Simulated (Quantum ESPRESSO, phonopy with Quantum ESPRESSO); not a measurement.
# BeS (F-43m): phonons against volume, part 7 of 8

Wanted: mode Grüneisen parameters of BeS and a free-energy fit over volumes.

Measurements to reproduce:
- heat capacity C_P per formula unit 34.2 J/mol/K and bulk modulus 105 GPa near room temperature (given in “High-Throughput Prediction of Finite-Temperature Properties using the Quasi-Harmonic Approximation”, 2016, arXiv:1603.06924)

Quantum ESPRESSO 7.5; DFT PBE, scalar-relativistic, plane waves, GBRV ultrasoft pseudopotentials.

So far. Step 13 (Self-consistent run, V/V0 0.985): The run ends at a pressure of 1.45 GPa. Step 14 (Zone-centre response): The Born charges sum to zero within 0.0023 e; the rest is removed before use. Acoustic frequencies in this log differ from zero by the error of the sum rule, which ph.x does not impose.

The database entry behind the starting cell differs from later determinations by our own check (0.1 to 0.3 % short, probably kX units), so it need not match the best structure at ambient conditions.

### 16. Phonons, V/V0 0.985

This step: DFT PBE, scalar-relativistic, plane waves, GBRV ultrasoft pseudopotentials (phonopy with Quantum ESPRESSO 4.10.0 / 7.5).

Run time: 96 s. Hardware: 4 threads of Arm Neoverse V1, shared host; 6.3 min of CPU time.

Phonopy, LO-TO term from ph.x's tensors. The phonon branches at the labelled points (cm⁻¹):

```csv
point,branch 1,branch 2,branch 3,branch 4,branch 5,branch 6
Γ,0,0,0,571,571,668
halfway,157,157,261,545,545,665
X,232,232,374,515,515,660
halfway,228,254,367,519,522,648
U,215,291,349,528,541,620
jump to K,215,291,349,528,541,620
halfway,131,195,269,558,561,633
Γ,0,0,0,571,571,668
halfway,114,114,255,562,562,645
L,164,164,373,551,551,614
halfway,196,249,356,538,567,597
W,265,269,342,521,572,595
halfway,248,249,360,518,533,638
X,232,232,374,515,515,660
```

The phonon branches as a text plot (rows in cm⁻¹):

```
    654 |****************        ************                 ***
    626 |                **   ***            *******        **
    598 |                  ***                      ********
    570 |****              ********************      *******
    543 |    *****       *******               *********    **
    515 |         *********                             *********
    487 |
    459 |
    431 |
    403 |
    376 |          ******                       ******        ***
    348 |         *      ***                   *      ********
    320 |       **          **
    292 |                ***  **             **         **
    264 |     **       **   **  *           *          *  ***
    237 |          ******     **                      * **   ****
    209 |    *    *      ***    ***        *         ***
    181 |       **          **                    ****
    153 |  ** **              ** ****          *****
    125 |    *                  *        ** ***
     97 |                        ****      *
     70 | ***                      ***  ***
     42 | *                          *  *
     14 |*                            **
         Γ           X  U|K            Γ         L        W     X
```

No mode is imaginary beyond numerical noise along the path. The highest zone-centre mode (no LO–TO term) moved by +2.2 % for a volume change of -1.5 %.

The time given is that of the 2 pw.x runs on displaced cells behind this step.

### 17. Self-consistent run, V/V0 1.03

A tight ground state at this cell gives the energy of this member; its pressure is the stress at this cutoff, which can carry an offset from the finite basis.

This step: DFT PBE, scalar-relativistic, plane waves, GBRV ultrasoft pseudopotentials (Quantum ESPRESSO 7.5).

System of this step: BeS. Symmetry: F-43m, No. 216, cubic system. Conventional cell: a = 4.925 Å, b = 4.925 Å, c = 4.925 Å, α = 90.00°, β = 90.00°, γ = 90.00°. Nearest to Be lie 4 S at 2.13 Å. Nearest to S lie 4 Be at 2.13 Å. Farther neighbours and most contacts between anions are not listed.

File scf.in:

```
 &control
    calculation='scf',
    prefix='x',
    outdir='./tmp',
    pseudo_dir='./pseudo',
    tprnfor=.true.,
    tstress=.true.,
 /
 &system
    ibrav=0,
    nat=2,
    ntyp=2,
    ecutwfc=45.0,
    ecutrho=270.0,
    occupations='fixed',
    nbnd=7,
 /
 &electrons
    conv_thr=1.0d-12,
    mixing_beta=0.7,
    electron_maxstep=100,
 /
ATOMIC_SPECIES
 Be      9.0122  Be.upf
 S      32.0600  S.upf
CELL_PARAMETERS angstrom
     0.000000000    2.462692491    2.462692491
     2.462692491    0.000000000    2.462692491
     2.462692491    2.462692491    0.000000000
ATOMIC_POSITIONS crystal
 Be     0.000000000   0.000000000   0.000000000
 S      0.250000000   0.250000000   0.250000000
K_POINTS automatic
 8 8 8 0 0 0
```

Started as:

```sh
OMP_NUM_THREADS=1 mpirun -n 4 pw.x -nk 4 -in scf.in > scf.out
```

What it wrote:

```text
[banner, memory and clock lines left out]
Program PWSCF v.7.5

     Message from routine setup:
     using ibrav=0 with symmetry is DISCOURAGED, use correct ibrav instead

     G-vector sticks info

     bravais-lattice index     =            0
     lattice parameter (alat)  =       6.5815  a.u.
     unit-cell volume          =     201.5845 (a.u.)^3
     number of atoms/cell      =            2
     number of atomic types    =            2
     number of electrons       =        10.00
[...]
atom    2 type  2   force =     0.00000000   -0.00000000   -0.00000000

     Total force =     0.000000     Total SCF correction =     0.000000

     Computing stress (Cartesian axis) and pressure

          total   stress  (Ry/bohr**3)                   (kbar)     P=      -25.93
  -0.00017629  -0.00000000  -0.00000000          -25.93       -0.00       -0.00
  -0.00000000  -0.00017629  -0.00000000           -0.00      -25.93       -0.00
  -0.00000000  -0.00000000  -0.00017629           -0.00       -0.00      -25.93

     XML data file, charge density, pseudopotentials, collected wavefunctions
[key lines of the parts left out:]
!    total energy              =     -52.50154130 Ry
convergence has been achieved in  11 iterations
```

Elapsed: 3 s, on 4 MPI ranks.

The run ends at a pressure of -2.59 GPa.

### 18. Born charges and dielectric tensor

In a polar crystal the Born charges and ε∞ give the long-range dipole term that a finite supercell misses. They are those of this k-mesh and were not tested on a denser one; where the gap is small they converge slowly, and the LO modes with them.

File ph.in:

```
phonons
 &inputph
    prefix='x',
    outdir='./tmp',
    fildyn='x.dyn',
    tr2_ph=1.0d-18,
    epsil=.true.,
 /
0.000000000 0.000000000 0.000000000
```

scf.in is that of step 17.

Started as:

```sh
OMP_NUM_THREADS=1 mpirun -n 4 ph.x -nk 4 -in ph.in > ph.out
```

What it wrote:

```text
[banner, memory and clock lines left out]
Program PHONON v.7.5

     ./tmp/x.save/

     IMPORTANT: XC functional enforced from input :
     Exchange-correlation= PBE
                           (   1   4   3   4   0   0   0)
     Any further DFT definition will be discarded
     Please, verify this is what you really want

     G-vector sticks info

     Reading collected, re-writing distributed wavefunctions in ./tmp/

     Number and degeneracy of irreps per q-point
       N         xq(1)         xq(2)         xq(3)   N irreps
[...]
freq (    1) =      -0.640218 [THz] =     -21.355363 [cm-1]
     freq (    2) =      -0.640218 [THz] =     -21.355363 [cm-1]
     freq (    3) =      -0.640218 [THz] =     -21.355363 [cm-1]
     freq (    4) =      15.993968 [THz] =     533.501341 [cm-1]
     freq (    5) =      15.993968 [THz] =     533.501341 [cm-1]
     freq (    6) =      15.993968 [THz] =     533.501341 [cm-1]
 **************************************************************************

     Mode symmetry, T_d (-43m)  point group:

     freq (   1-   3) =        -21.4  [cm-1]   --> T_2  G_15 P_4   I+R
     freq (   4-   6) =        533.5  [cm-1]   --> T_2  G_15 P_4   I+R
```

Elapsed: 37 s, on 4 MPI ranks.

The Born charges sum to zero within 0.0029 e; the rest is removed before use. Acoustic frequencies in this log differ from zero by the error of the sum rule, which ph.x does not impose.

### 19. A displaced supercell

One atom (for the harmonic constants) or a pair of atoms (for the cubic ones) is moved by a few hundredths of an ångström; the forces on all atoms give a column of force constants. The threshold is tight because the forces are small.

System of this step: BeS. It takes space group Cm (No. 8, monoclinic). Conventional cell: a = 12.065 Å, b = 6.966 Å, c = 6.966 Å, α = 90.00°, β = 125.26°, γ = 90.00°. Be has 4 S at 2.12 to 2.15 Å nearest. Nearest to Be lie 4 S at 2.13 Å. Be has 4 S at 2.13 Å nearest. Nearest to Be lie 4 S at 2.13 Å. Farther neighbours and most contacts between anions are not listed.

File disp-00001.in:

```
 &control
    calculation='scf',
    prefix='x',
    outdir='./tmp',
    pseudo_dir='./pseudo',
    tprnfor=.true.,
    disk_io='none',
 /
 &system
    ibrav=0,
    nat=16,
    ntyp=2,
    ecutwfc=45.0,
    ecutrho=270.0,
    occupations='fixed',
    nbnd=42,
 /
 &electrons
    conv_thr=1.0d-11,
    mixing_beta=0.7,
    electron_maxstep=100,
 /
ATOMIC_SPECIES
 Be      9.0122  Be.upf
 S      32.0600  S.upf
CELL_PARAMETERS angstrom
     0.000000000    4.925384982    4.925384982
     4.925384982    0.000000000    4.925384982
     4.925384982    4.925384982    0.000000000
ATOMIC_POSITIONS crystal
 Be     0.002871275   0.000000000   0.000000000
 Be     0.500000000   0.000000000   0.000000000
 Be     0.000000000   0.500000000   0.000000000
 Be     0.500000000   0.500000000   0.000000000
 Be     0.000000000   0.000000000   0.500000000
 Be     0.500000000   0.000000000   0.500000000
 Be     0.000000000   0.500000000   0.500000000
 Be     0.500000000   0.500000000   0.500000000
 S      0.125000000   0.125000000   0.125000000
 S      0.625000000   0.125000000   0.125000000
 S      0.125000000   0.625000000   0.125000000
 S      0.625000000   0.625000000   0.125000000
 S      0.125000000   0.125000000   0.625000000
 S      0.625000000   0.125000000   0.625000000
 S      0.125000000   0.625000000   0.625000000
 S      0.625000000   0.625000000   0.625000000
K_POINTS automatic
 3 3 3 0 0 0
```

Started as:

```sh
OMP_NUM_THREADS=1 mpirun -n 2 pw.x -nk 2 -in disp-00001.in > disp-00001.out
```

What it wrote:

```text
[banner, memory and clock lines left out]
Program PWSCF v.7.5

     Message from routine setup:
     using ibrav=0 with symmetry is DISCOURAGED, use correct ibrav instead

     G-vector sticks info

     bravais-lattice index     =            0
     lattice parameter (alat)  =      13.1630  a.u.
     unit-cell volume          =    1612.6761 (a.u.)^3
     number of atoms/cell      =           16
     number of atomic types    =            2
     number of electrons       =        80.00
[...]
atom    1 type  1   force =    -0.00019468   -0.00462878   -0.00462878
     atom    2 type  1   force =     0.00000390    0.00078390    0.00078390
     atom    3 type  1   force =     0.00038186   -0.00055151    0.00040469
[...]
atom   15 type  2   force =    -0.00001304   -0.00000611   -0.00000611
     atom   16 type  2   force =     0.00001339   -0.00000613   -0.00000613

     Total force =     0.007746     Total SCF correction =     0.000005
     Message from routine punch:
     Nothing written, as per user request (disk_io='none')
[key lines of the parts left out:]
!    total energy              =    -420.01080511 Ry
convergence has been achieved in  13 iterations
```

Wall time 88 s (2 MPI ranks).

### 20. Lattice dynamics at this volume, V/V0 1.03

This step: DFT PBE, scalar-relativistic, plane waves, GBRV ultrasoft pseudopotentials (phonopy with Quantum ESPRESSO 4.10.0 / 7.5).

Wall time 100 s (4 threads).

Phonopy, LO-TO term from ph.x's tensors. The phonon branches at the labelled points (cm⁻¹):

```csv
point,branch 1,branch 2,branch 3,branch 4,branch 5,branch 6
Γ,0,0,0,534,534,640
halfway,157,157,250,505,505,636
X,234,234,356,470,470,632
halfway,230,254,350,474,479,619
U,217,289,332,484,502,588
jump to K,217,289,332,484,502,588
halfway,133,191,258,519,522,604
Γ,0,0,0,534,534,640
halfway,115,115,244,523,523,616
L,165,165,357,511,511,584
halfway,197,245,341,497,530,564
W,262,268,325,477,540,557
halfway,249,249,343,474,492,608
X,234,234,356,470,470,632
```

The phonon branches as a text plot (rows in cm⁻¹):

```
    626 |***************         ************                 ***
    600 |               ***     *            ****            *
    573 |                  *  **                 ******    **
    546 |*                  **       ****              ****
    520 | ****             *  ********   **************    **
    493 |     *****     ******                       ****    **
    467 |          ******                                ********
    440 |
    413 |
    387 |
    360 |          *****                        ******        ***
    333 |         *     ****                   *      ********
    307 |       **         ***
    280 |                ** ****             **         ***
    253 |     **       **       *           *         ** ******
    227 |          ********   **                     *  *      **
    200 |    *  ***        *    ***        *        * **
    173 |                   **                  ******
    147 |  ** **              ** ****        ***
    120 |    *                  *        ** *
     93 |  **                    ****      *
     67 | *                        ***  ***
     40 | *                          *  *
     13 |*                            **
         Γ           X  U|K            Γ         L        W     X
```

No mode is imaginary beyond numerical noise along the path. The highest zone-centre mode (no LO–TO term) moved by -4.3 % for a volume change of +3.0 %.

The time given is that of the 2 pw.x runs on displaced cells behind this step.

### 21. Ground state at this cell, V/V0 0.97

A tight ground state at this cell gives the energy of this member; its pressure is the stress at this cutoff, which can carry an offset from the finite basis.

This step: DFT PBE, scalar-relativistic, plane waves, GBRV ultrasoft pseudopotentials (Quantum ESPRESSO 7.5).

System of this step: BeS. The structure is cubic, space group F-43m (No. 216). Conventional cell: a = 4.828 Å, b = 4.828 Å, c = 4.828 Å, α = 90.00°, β = 90.00°, γ = 90.00°. Be has 4 S at 2.09 Å nearest. Nearest to S lie 4 Be at 2.09 Å. Farther neighbours and most contacts between anions are not listed.

Edit scf.in of step 18 so:

```diff
@@ -26,5 +26,5 @@
 CELL_PARAMETERS angstrom
-     0.000000000    2.462692491    2.462692491
-     2.462692491    0.000000000    2.462692491
-     2.462692491    2.462692491    0.000000000
+     0.000000000    2.413913421    2.413913421
+     2.413913421    0.000000000    2.413913421
+     2.413913421    2.413913421    0.000000000
 ATOMIC_POSITIONS crystal
```

Started as:

```sh
OMP_NUM_THREADS=1 mpirun -n 4 pw.x -nk 4 -in scf.in > scf.out
```

What it wrote:

```text
[banner, memory and clock lines left out]
Program PWSCF v.7.5

     Message from routine setup:
     using ibrav=0 with symmetry is DISCOURAGED, use correct ibrav instead

     G-vector sticks info

     bravais-lattice index     =            0
     lattice parameter (alat)  =       6.4511  a.u.
     unit-cell volume          =     189.8417 (a.u.)^3
     number of atoms/cell      =            2
     number of atomic types    =            2
     number of electrons       =        10.00
[...]
atom    2 type  2   force =    -0.00000000    0.00000000   -0.00000000

     Total force =     0.000000     Total SCF correction =     0.000000

     Computing stress (Cartesian axis) and pressure

          total   stress  (Ry/bohr**3)                   (kbar)     P=       30.08
   0.00020447   0.00000000   0.00000000           30.08        0.00        0.00
   0.00000000   0.00020447   0.00000000            0.00       30.08        0.00
   0.00000000   0.00000000   0.00020447            0.00        0.00       30.08

     XML data file, charge density, pseudopotentials, collected wavefunctions
[key lines of the parts left out:]
!    total energy              =     -52.50146263 Ry
convergence has been achieved in  11 iterations
```

Run time: 3 s. Hardware: 4 MPI ranks.

The run ends at a pressure of 3.01 GPa.

### 22. Born charges and dielectric tensor

In a polar crystal the Born charges and ε∞ give the long-range dipole term that a finite supercell misses. They are those of this k-mesh and were not tested on a denser one; where the gap is small they converge slowly, and the LO modes with them.

ph.in is that of step 18.

scf.in is that of step 21.

Started as:

```sh
OMP_NUM_THREADS=1 mpirun -n 4 ph.x -nk 4 -in ph.in > ph.out
```

What it wrote:

```text
[banner, memory and clock lines left out]
Program PHONON v.7.5

     ./tmp/x.save/

     IMPORTANT: XC functional enforced from input :
     Exchange-correlation= PBE
                           (   1   4   3   4   0   0   0)
     Any further DFT definition will be discarded
     Please, verify this is what you really want

     G-vector sticks info

     Reading collected, re-writing distributed wavefunctions in ./tmp/

     Number and degeneracy of irreps per q-point
       N         xq(1)         xq(2)         xq(3)   N irreps
[...]
freq (    1) =      -0.437864 [THz] =     -14.605556 [cm-1]
     freq (    2) =      -0.437864 [THz] =     -14.605556 [cm-1]
     freq (    3) =      -0.437864 [THz] =     -14.605556 [cm-1]
     freq (    4) =      17.487730 [THz] =     583.327869 [cm-1]
     freq (    5) =      17.487730 [THz] =     583.327869 [cm-1]
     freq (    6) =      17.487730 [THz] =     583.327869 [cm-1]
 **************************************************************************

     Mode symmetry, T_d (-43m)  point group:

     freq (   1-   3) =        -14.6  [cm-1]   --> T_2  G_15 P_4   I+R
     freq (   4-   6) =        583.3  [cm-1]   --> T_2  G_15 P_4   I+R
```

Elapsed: 35 s, on 4 MPI ranks.

ε∞:

```
5.32 0.00 0.00
0.00 5.32 0.00
0.00 0.00 5.32
```

The Born charges sum to zero within 0.0021 e; the rest is removed before use. Acoustic frequencies in this log differ from zero by the error of the sum rule, which ph.x does not impose.

### 23. Forces on a displaced cell

One atom (for the harmonic constants) or a pair of atoms (for the cubic ones) is moved by a few hundredths of an ångström; the forces on all atoms give a column of force constants. The threshold is tight because the forces are small.

System of this step: BeS. The structure is monoclinic, space group Cm (No. 8). Conventional cell: a = 11.826 Å, b = 6.828 Å, c = 6.828 Å, α = 90.00°, β = 125.26°, γ = 90.00°. Nearest to Be lie 4 S at 2.07 to 2.11 Å. Nearest to Be lie 4 S at 2.09 Å. Be has 4 S at 2.09 Å nearest. Be has 4 S at 2.09 Å nearest. Farther neighbours and most contacts between anions are not listed.

Edit disp-00001.in of step 19 so:

```diff
@@ -26,7 +26,7 @@
 CELL_PARAMETERS angstrom
-     0.000000000    4.925384982    4.925384982
-     4.925384982    0.000000000    4.925384982
-     4.925384982    4.925384982    0.000000000
+     0.000000000    4.827826842    4.827826842
+     4.827826842    0.000000000    4.827826842
+     4.827826842    4.827826842    0.000000000
 ATOMIC_POSITIONS crystal
- Be     0.002871275   0.000000000   0.000000000
+ Be     0.002929296   0.000000000   0.000000000
  Be     0.500000000   0.000000000   0.000000000
```

Started as:

```sh
OMP_NUM_THREADS=1 mpirun -n 2 pw.x -nk 2 -in disp-00001.in > disp-00001.out
```

What it wrote:

```text
[banner, memory and clock lines left out]
Program PWSCF v.7.5

     Message from routine setup:
     using ibrav=0 with symmetry is DISCOURAGED, use correct ibrav instead

     G-vector sticks info

     bravais-lattice index     =            0
     lattice parameter (alat)  =      12.9023  a.u.
     unit-cell volume          =    1518.7338 (a.u.)^3
     number of atoms/cell      =           16
     number of atomic types    =            2
     number of electrons       =        80.00
[...]
atom    1 type  1   force =    -0.00024257   -0.00546573   -0.00546573
     atom    2 type  1   force =     0.00000398    0.00080412    0.00080412
     atom    3 type  1   force =     0.00038878   -0.00055610    0.00041838
[...]
atom   15 type  2   force =    -0.00001445   -0.00000761   -0.00000761
     atom   16 type  2   force =     0.00001538   -0.00000724   -0.00000724

     Total force =     0.009249     Total SCF correction =     0.000005
     Message from routine punch:
     Nothing written, as per user request (disk_io='none')
[key lines of the parts left out:]
!    total energy              =    -420.00992770 Ry
convergence has been achieved in  12 iterations
```

Run time: 85 s. Hardware: 2 MPI ranks; 2.8 min of CPU time.

### 24. Phonons, V/V0 0.97

This step: DFT PBE, scalar-relativistic, plane waves, GBRV ultrasoft pseudopotentials (phonopy with Quantum ESPRESSO 4.10.0 / 7.5).

The job ended after 89 s (4 threads; 5.8 min of CPU time).

No mode is imaginary beyond numerical noise along the path. The highest zone-centre mode (no LO–TO term) moved by +4.6 % for a volume change of -3.0 %.

The time given is that of the 2 pw.x runs on displaced cells behind this step.

(Continued in part 8 of 8.)

[Logs are printed without paths, hosts, clocks, repeated set-up lines and the standing remarks that a program may print on its own settings, such as how far it seeks lower states.]

[Hosts, paths, dates, database ids (printed as entryN), source tags and the programs' standing remarks are cut or masked in the printed files.]

[A step with changed settings may run another functional than the one named; its input shows which.]

[Of the runs on displaced cells, only some may be shown.]
